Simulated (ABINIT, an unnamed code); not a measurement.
An input for ABINIT 10.8.3 (GeS2 (P4_2/nmc)):

```
acell 3*1.0 Angstrom
rprim 
  3.487349550000 0.000000000000 0.000000000000
  0.000000000000 3.487349550000 0.000000000000
  0.000000000000 0.000000000000 11.380426210000
ntypat 2
znucl 32 16
natom 6
typat 1 1 2 2 2 2
xred 
  0.000000000000 0.000000000000 0.500000000000
  0.500000000000 0.500000000000 -0.000000000000
  0.000000000000 0.500000000000 0.876543660000
  0.000000000000 0.500000000000 0.376543660000
  0.500000000000 0.000000000000 0.623456340000
  0.500000000000 0.000000000000 0.123456340000
pp_dirpath "pseudos"
pseudos "Ge.upf, S.upf"
ecut 56
ngkpt 4 4 1
nshiftk 1
shiftk 0 0 0
kptopt 1
chksymbreak 0
iscf -2
irdden 1
istwfk *1
nband 312
nbdbuf 28
tolwfr 1e-09
nstep 60
prtvol 0
indata_prefix "in"
outdata_prefix "out"
tmpdata_prefix "tmp"
```

```sh
OMP_NUM_THREADS=1 mpirun -n 4 abinit run.abi > log
```

**Question.** How long will it take on 4 MPI ranks of Arm Neoverse V2, shared host, and how much memory?

It took 8.6 min; on shared hardware allow 4.3 min to 17 min. Peak host memory was 1 GiB.

[Paths, hosts, dates, memory and timing lines, banners, echoed tables and standing remarks are left out of the program output.]

[Logs are printed without paths, hosts, clocks, repeated set-up lines and the standing remarks that a program may print on its own settings, such as how far it seeks lower states.]

[Runs of the session that timed out or met a known fault of the program may be left out.]

[Hosts, paths, dates, database ids (printed as entryN), source tags and the programs' standing remarks are cut or masked in the printed files.]

[G0W0 gaps are taken among the corrected bands and points alone; a level outside them can change the order at an edge.]

[Where the unnamed code stands beside ABINIT at settings called matched, ABINIT's density can come from a denser mesh and the files from another edition; pairs whose starting gaps differed by over 0.03 eV were left out, so agreement reads better than it is.]
